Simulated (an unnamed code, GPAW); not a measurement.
# Which magnetic ion is it?

A 3d ion replaces Ga in GaN, and the cell's charge is +1. A calculation (PBE+U, spin-orbit coupling in second variation, the unnamed code) gives:

| Property | Result |
| --- | --- |
| S | 1 |
| g | ⊥ 1.9696, ∥ 1.9676 |
| D | +0.179 cm⁻¹ (+5.35 GHz) |
| moment in its sphere | 1.76 μB |

**Question.** Which ion is it, and why?

The centre is Cr⁴⁺ on a Ga site. The spin sits on Cr, with 4 N at 1.87 to 1.90 Å round it. The site and the cell's charge make the ion 4+. The high-spin ion of that charge with S = 1 in this row is Cr⁴⁺ d². Low-spin ions are left aside. The shift is negative: in a shell less than half full the orbital moment opposes the spin.

Measured cost of this study's runs, whether or not they are used above (charge +1), on shared hosts:

| program | run | level | formula | atoms | k-mesh | cutoff | hardware | runs | wall time |
| --- | --- | --- | --- | --- | --- | --- | --- | --- | --- |
| unnamed code | relaxation of atoms and fields at the nuclei | PBE+U, spin-polarised | CrGa11N12 | 24 | 2×2×1 | 420 eV | 8 threads of Arm Neoverse V2 | 1 | 11 s |
| unnamed code | SCF, magnetic anisotropy and fields at the nuclei | PBE+U, spin-polarised | CrGa11N12 | 24 | 3×3×2 | 420 eV | 8 threads of Arm Neoverse V2 | 4 | 92 to 94 s each |
| unnamed code | relaxation of atoms and fields at the nuclei | PBE+U, spin-polarised | CrGa5N6 | 12 | 2×2×2 | 420 eV | 8 threads of Arm Neoverse V2 | 1 | 5.7 s |
| unnamed code | SCF, magnetic anisotropy and fields at the nuclei | PBE+U, spin-polarised | CrGa5N6 | 12 | 3×3×3 | 420 eV | 8 threads of Arm Neoverse V2 | 1 | 39 s |
| unnamed code | SCF, magnetic anisotropy and fields at the nuclei | PBE, spin-polarised | CrGa11N12 | 24 | 3×3×2 | 420 eV | 8 threads of Arm Neoverse V2 | 1 | 88 s |
| unnamed code | SCF, magnetic anisotropy and fields at the nuclei | LDA, spin-polarised | CrGa11N12 | 24 | 3×3×2 | 420 eV | 8 threads of Arm Neoverse V2 | 1 | 42 s |
| unnamed code | SCF, magnetic anisotropy and fields at the nuclei | r2SCAN, spin-polarised | CrGa11N12 | 24 | 3×3×2 | 500 eV | 8 threads of Arm Neoverse V2 | 1 | 61 s |
| unnamed code | SCF, magnetic anisotropy and fields at the nuclei (altered settings) | PBE+U, spin-polarised | CrGa11N12 | 24 | 3×3×2 | 420 eV | 8 threads of Arm Neoverse V2 | 2 | 89 to 97 s each |
| unnamed code | SCF, magnetic anisotropy and fields at the nuclei | PBE+U, spin-polarised | CrGa11N12 | 24 | 4×4×2 | 420 eV | 8 threads of Arm Neoverse V2 | 1 | 1.7 min |
| unnamed code | SCF, magnetic anisotropy and fields at the nuclei | PBE+U, spin-polarised | CrGa11N12 | 24 | 3×3×2 | 350 eV | 8 threads of Arm Neoverse V2 | 1 | 87 s |
| unnamed code | SCF, magnetic anisotropy and fields at the nuclei | PBEsol+U, spin-polarised | CrGa11N12 | 24 | 3×3×2 | 420 eV | 8 threads of Arm Neoverse V2 | 1 | 91 s |
| unnamed code | SCF, magnetic anisotropy and fields at the nuclei | PBE+U, spin-polarised | CrGa11N12 | 24 | 3×3×2 | 3600 eV | 8 threads of Arm Neoverse V2 | 1 | 12 min |
| unnamed code | SCF and fields at the nuclei | HSE06, spin-polarised | CrGa11N12 | 24 | 2×2×1 | 420 eV | 8 threads of Arm Neoverse V2 | 1 | 44 s |

[Hosts, paths, dates, database ids (printed as entryN), source tags and the programs' standing remarks are cut or masked in the printed files.]
